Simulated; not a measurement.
# The vacancy V_Li in LiF (Fm-3m) at charge +1

Wanted: the geometry of V_Li at charge +1 in LiF (Fm-3m), and the states that it brings. We take a cell of 54 host atoms with 1 Li taken out.

Main program and level: unnamed code; plane-wave PAW DFT, PBEsol and HSE06; relaxation and single points of a defect supercell at fixed charge in a uniform background.

Most raw output is cut from this account.

In doubt: the hybrid run may have settled on a false gap or state (steps 3, 4, 5), so the values of those runs are not to be relied on.

**1. Set-up**

The cell holds 53 atoms: 26 Li and 27 F. Its edges and angles: a = 8.499 Å, b = 8.499 Å, c = 8.499 Å, α = 60.0°, β = 60.0°, γ = 60.0°. It derives from LiF (space group Fm-3m). Nearest the centre at fractional (0.667, 0.667, 0.333): F28 at 2.00 Å, F32 at 2.00 Å, F44 at 2.00 Å, F34 at 2.00 Å, F46 at 2.00 Å, F50 at 2.00 Å, Li13 at 2.83 Å, Li9 at 2.83 Å. The cell carries charge +1.

As a file:

```xyz
53
Lattice="0.0000 6.0099 6.0099 6.0099 0.0000 6.0099 6.0099 6.0099 0.0000" Properties=species:S:1:pos:R:3 pbc="T T T"
Li    0.0000    0.0000    0.0000
F     2.0033    2.0033    2.0033
Li    2.0033    2.0033    0.0000
F     4.0066    4.0066    2.0033
Li    4.0066    4.0066    0.0000
F     6.0099    6.0099    2.0033
Li    2.0033    0.0000    2.0033
F     4.0066    2.0033    4.0066
Li    4.0066    2.0033    2.0033
F     6.0099    4.0066    4.0066
Li    6.0099    4.0066    2.0033
F     8.0132    6.0099    4.0066
Li    4.0066    0.0000    4.0066
F     6.0099    2.0033    6.0099
Li    6.0099    2.0033    4.0066
F     8.0132    4.0066    6.0099
Li    8.0132    4.0066    4.0066
F    10.0165    6.0099    6.0099
Li    0.0000    2.0033    2.0033
F     2.0033    4.0066    4.0066
Li    2.0033    4.0066    2.0033
F     4.0066    6.0099    4.0066
Li    4.0066    6.0099    2.0033
F     6.0099    8.0132    4.0066
Li    2.0033    2.0033    4.0066
F     4.0066    4.0066    6.0099
Li    4.0066    4.0066    4.0066
F     6.0099    6.0099    6.0099
Li    6.0099    6.0099    4.0066
F     8.0132    8.0132    6.0099
Li    4.0066    2.0033    6.0099
F     6.0099    4.0066    8.0132
Li    6.0099    4.0066    6.0099
F     8.0132    6.0099    8.0132
Li    8.0132    6.0099    6.0099
F    10.0165    8.0132    8.0132
Li    0.0000    4.0066    4.0066
F     2.0033    6.0099    6.0099
Li    2.0033    6.0099    4.0066
F     4.0066    8.0132    6.0099
Li    4.0066    8.0132    4.0066
F     6.0099   10.0165    6.0099
Li    2.0033    4.0066    6.0099
F     4.0066    6.0099    8.0132
Li    4.0066    6.0099    6.0099
F     6.0099    8.0132    8.0132
Li    6.0099    8.0132    6.0099
F     8.0132   10.0165    8.0132
Li    4.0066    4.0066    8.0132
F     6.0099    6.0099   10.0165
F     8.0132    8.0132   10.0165
Li    8.0132    8.0132    8.0132
F    10.0165   10.0165   10.0165
```

The host's dielectric constants go in as inputs: 2.09 for the electrons alone, 9.46 with the ions, from a response run on this crystal (DFPT, PBEsol) at that run's own cell.

The cell's shortest repeat is 8.5 Å.

**2. Geometry, PBEsol**

Random displacements of about 0.05 Å break the site symmetry at the start, so that the relaxation can reach a distorted minimum if there is one. Forces are taken at one point at (¼, ¼, ¼). The cell holds 1 electron fewer than the neutral one, with a uniform background that keeps it neutral on the whole.

A first try with fixed occupations did not converge (60 cycles in all, 7.5 s). This run has a Fermi–Dirac width of 0.01 eV.

File qp1.relax_smeared/input.yaml:

```yaml
crystal:
  lattice:
    - [0.0, 2.00329385, 2.00329385]
    - [2.00329385, 0.0, 2.00329385]
    - [2.00329385, 2.00329385, 0.0]
  atoms:
    - { symbol: Li, position: [0.0, 0.0, 0.0] }
    - { symbol: F, position: [0.5, 0.5, 0.5] }
  supercell: [3, 3, 3]
  defects: [{ vacancy: 50 }]
total_charge: 1
basis:
  ecutwfc: 420
  xc_grid: 2
hamiltonian:
  xc: pbesol
  pseudopotentials: { kind: paw, paw: { folder: soft_1 }, xc_functional: pbe }
kpoints:
  mp_grid: { grid: [1, 1, 1], shift: [0.25, 0.25, 0.25] }
scf:
  occupations: { method: fermi_dirac, width: 0.01 }
  max_iter: 60
output:
  forces: true
  charged_corrections:
    epsilon: 2.09
    static_epsilon: 9.46
    defect_position: [0.666667, 0.666667, 0.333333]
relax:
  f_tol: 0.02
  max_steps: 60
  random_displacement: { amplitude: 0.05, seed: 2251 }
checkpoint:
  write: "../qp1.relax_smeared.run"
  compress: false
  write_wavefunctions: true
  write_every: 100000
```

The run is started by

```
$ dft run input.yaml --threads 8 --pin off --max-ram 18841MiB --backend cpu --events-out ev --progress --plain --runs-dir out
```

It took 15 s on 8 threads of Arm Neoverse V1, shared host; peak memory 0.82 GiB; 1.7 min of CPU time.

Relaxation path:

```tsv
step	energy less that of the first step (eV)	largest force component (eV/Å)
1	0.0000	0.5719
2	-0.3056	0.3185
3	-0.5088	0.0377
4	-0.5108	0.0253
5	-0.5112	0.0150
```

The atoms that moved most (Å, from the sites as typed, ahead of the random displacement, the mean shift of all atoms taken out):

```tsv
atom	dx	dy	dz	length
F28	0.001	0.002	-0.105	0.105
F50	-0.002	-0.002	0.104	0.104
F44	-0.104	0.002	0.002	0.104
F32	0.002	-0.104	0.002	0.104
F34	0.104	-0.002	-0.002	0.104
F46	-0.002	0.104	-0.002	0.104
Li37	0.000	0.045	-0.045	0.064
Li35	-0.045	0.000	0.045	0.064
```

The largest force component ends at 0.0151 eV/Å, within the tolerance of 0.02 eV/Å. The energy fell by 0.51 eV, counted from the randomly displaced start.

Neighbours of the ideal centre at the end:

```tsv
atom	distance (Å)
F34	2.095
F28	2.099
F46	2.104
F32	2.111
F50	2.117
F44	2.121
Li35	2.754
Li47	2.761
Li21	2.763
Li52	2.771
Li9	2.777
Li37	2.778
Li33	2.779
Li39	2.779
Li13	2.785
Li45	2.785
```

**3. Relaxation, HSE06**

A change of functional changes the forces, most of all where a carrier localises, so the structure is relaxed again under HSE06.

The sampling is now the zone centre alone.

File qp1.hrelax/input.yaml:

```yaml
crystal:
  checkpoint: "../qp1.relax_smeared.run"
  host: checkpoint
total_charge: 1
basis:
  ecutwfc: 420
  xc_grid: 2
hamiltonian:
  xc: hse06
  pseudopotentials: { kind: paw, paw: { folder: soft_1 } }
kpoints:
  mp_grid: { grid: [1, 1, 1] }
scf:
  occupations: { method: fermi_dirac, width: 0.01 }
  max_iter: 60
output:
  forces: true
  charged_corrections:
    epsilon: 2.09
    static_epsilon: 9.46
    defect_position: [0.666667, 0.666667, 0.333333]
relax:
  f_tol: 0.03
  max_steps: 40
  escape_saddle: false
checkpoint:
  read: "../qp1.relax_smeared.run"
  write: "../qp1.hrelax.run"
  compress: false
  write_wavefunctions: true
  write_every: 100000
```

Run time: 1.9 min. Hardware: 8 threads; peak memory 1 GiB; 14 min of CPU time.

The steps of the relaxation:

```tsv
step	energy less that of the first step (eV)	largest force component (eV/Å)
1	0.0000	0.0709
2	-0.0026	0.0585
3	-0.0084	0.0155
```

The atoms that moved most (Å):

```tsv
atom	dx	dy	dz	length
Li52	0.017	0.017	0.002	0.024
Li49	-0.016	-0.016	-0.002	0.023
F50	0.002	0.002	0.020	0.020
F28	-0.002	-0.002	-0.020	0.020
Li7	-0.005	-0.015	0.007	0.017
Li11	0.015	0.005	-0.007	0.017
Li19	-0.015	-0.005	0.006	0.017
Li23	0.004	0.015	-0.006	0.017
```

The largest force component ends at 0.0155 eV/Å, within the tolerance of 0.03 eV/Å. The energy fell by 0.01 eV.

Neighbours of the ideal centre at the end:

```tsv
atom	distance (Å)
F34	2.087
F46	2.097
F32	2.103
F44	2.113
F28	2.119
F50	2.137
Li21	2.755
Li35	2.763
Li9	2.769
Li47	2.770
Li33	2.777
Li39	2.778
Li45	2.783
Li15	2.784
Li37	2.787
Li13	2.794
```

**4. Single point**

This run also reports how far each state near the gap is spread.

File qp1.hyb/input.yaml:

```yaml
crystal:
  checkpoint: "../qp1.hrelax.run"
  host: checkpoint
total_charge: 1
basis:
  ecutwfc: 420
  xc_grid: 2
hamiltonian:
  xc: hse06
  pseudopotentials: { kind: paw, paw: { folder: soft_1 } }
kpoints:
  mp_grid: { grid: [1, 1, 1] }
scf:
  occupations: { method: fermi_dirac, width: 0.01 }
  max_iter: 60
output:
  forces: true
  charged_corrections:
    epsilon: 2.09
    static_epsilon: 9.46
    defect_position: [0.666667, 0.666667, 0.333333]
  eigenvalues: true
  eigenstates: { localisation: true }
  populations: true
checkpoint:
  read: "../qp1.hrelax.run"
  write: "../qp1.hyb.run"
  compress: false
  write_wavefunctions: false
  write_every: 100000
```

The job ended after 1.9 min (8 threads; peak memory 1 GiB; 14 min of CPU time).

From eigenstates.tsv, first k-point; energies on the run's zero. The participation number counts the atoms that a state is spread over, of 53; bands count from 0.

```tsv
spin	band	energy (eV)	occupation	participation	largest share on	share
both	127	-1.036	2.00	10.8	F36	0.18
both	128	-0.993	2.00	12.8	F28	0.16
both	129	-0.938	2.00	11.8	F28	0.18
both	130	-0.924	2.00	25.9	F34	0.06
both	131	-0.918	2.00	23.6	F50	0.09
both	132	-0.888	2.00	10.9	F32	0.14
both	133	-0.504	0.00	23.6	F32	0.07
both	134	10.794	0.00	52.7	F32	0.02
both	135	12.305	0.00	33.0	F6	0.07
both	136	12.361	0.00	33.0	F16	0.04
both	137	12.380	0.00	42.4	F53	0.04
```

Under HSE06 at the zone centre alone, the highest filled state is spread over 11 of 53 atoms, and the lowest empty one, 0.38 eV above it, is spread over 24 of 53 atoms.

Löwdin populations of the atoms near the centre, and their excess over far atoms of the same element, which can also hold differences between inequivalent host sites (the log counts sites from 0):

```tsv
atom	distance from the centre (Å)	electrons	excess
F34	2.09	7.637	-0.059
F46	2.10	7.637	-0.059
F32	2.10	7.637	-0.059
F44	2.11	7.637	-0.059
F28	2.12	7.657	-0.039
F50	2.14	7.657	-0.039
Li21	2.76	2.201	-0.005
Li35	2.76	2.202	-0.004
```

**5. Single point on the relaxed structure**

The energy is taken again at one point at (¼, ¼, ¼), on the same structure.

The sampling is now one point at (¼, ¼, ¼).

qp1.hybq/input.yaml, as its differences from qp1.hyb/input.yaml of step 4:

```diff
@@ -11,3 +11,3 @@
 kpoints:
-  mp_grid: { grid: [1, 1, 1] }
+  mp_grid: { grid: [1, 1, 1], shift: [0.25, 0.25, 0.25] }
 scf:
@@ -22,7 +22,5 @@
   eigenvalues: true
-  eigenstates: { localisation: true }
-  populations: true
 checkpoint:
   read: "../qp1.hrelax.run"
-  write: "../qp1.hyb.run"
+  write: "../qp1.hybq.run"
   compress: false
```

Elapsed: 5.9 min, on 8 threads; peak memory 1.8 GiB.

Under HSE06 at one point at (¼, ¼, ¼) the largest force component on this structure is 0.09 eV/Å. Filled and empty levels lie 0.38 eV apart.

From the caveats of place-levels on the HSE06 run of this state at one point at (¼, ¼, ¼), each cut to its opening words:

- charge +1: how wide its charge is, is not read beside other atoms or cores, and a band state would take no correction
- charge +1: its alignment with the host at atomic sites is doubtful: the cell is too small to show whether the defect's potential has decayed: take a larger one
- charge +1: flagged: frontier gap under zero transfer term shift
- charge +1: flagged: gap may close across zone
- charge +1: flagged: stability check not made

**6. What came out**

| Property | Result |
| --- | --- |
| charge | +1 |
| total moment | none, the run has no spin polarisation |
| energy over the lowest state of this charge, uncorrected | 1.15 eV |
| energy gained in the first finished relaxation of this state as set up | 0.51 eV, from the randomly displaced start |
| largest displacement from the ideal sites (HSE06) | 0.13 Å, counted against the far atoms |
| atoms nearest to the centre (HSE06) | F 2.09, F 2.10, F 2.10, F 2.11, F 2.12, F 2.14 Å |
| correction by place-levels, image charge and alignment (HSE06) | -0.13 eV |
| highest filled state at the first k-point | spread over 11 of 53 atoms |
| lowest empty state at the first k-point | 0.38 eV above it, spread over 24 of 53 atoms |

At charge +1 the cell relaxes by 0.51 eV from its start (a figure that depends in part on that start) in its first finished relaxation; after the last one (HSE06) atoms stand up to 0.13 Å from the ideal sites; at the first k-point the highest filled state is spread over 11 of 53 atoms and the lowest empty one lies 0.38 eV above it. place-levels (HSE06) holds charge +1 at 2 μB (lowest) and 0 μB (0.94 eV over the lowest), and puts (+1/0) at 0.92 eV (no change of the lowest state) above the valence top, with a gap of 11.55 eV. Another run of this charge, with another spin or start, lies 1.15 eV lower under HSE06 at one point at (¼, ¼, ¼), so this is not the ground state. The energy fell by 0.511 eV from the randomly displaced start; against the sites as typed, F28 ends farthest off, by 0.10 Å, once the mean shift is taken out. Under HSE06, from the first step to the last the energy fell by 0.008 eV, and the largest move was 0.024 Å (Li52). Fixed occupations did not converge here, and a width of 0.01 eV did. Limits: one k-point off the zone centre stands for the whole zone; the images are only 8.5 Å apart.

[Logs are printed without paths, hosts, clocks, repeated set-up lines and the standing remarks that a program may print on its own settings, such as how far it seeks lower states.]

[Hosts, paths, dates, database ids (printed as entryN), source tags and the programs' standing remarks are cut or masked in the printed files.]

[A defect's name tells the site on which it was built; relaxed atoms can leave that site.]

[For some hosts the program warned that the k-mesh of the response run may be too coarse for force constants and the static dielectric constant; such warnings are not shown here.]
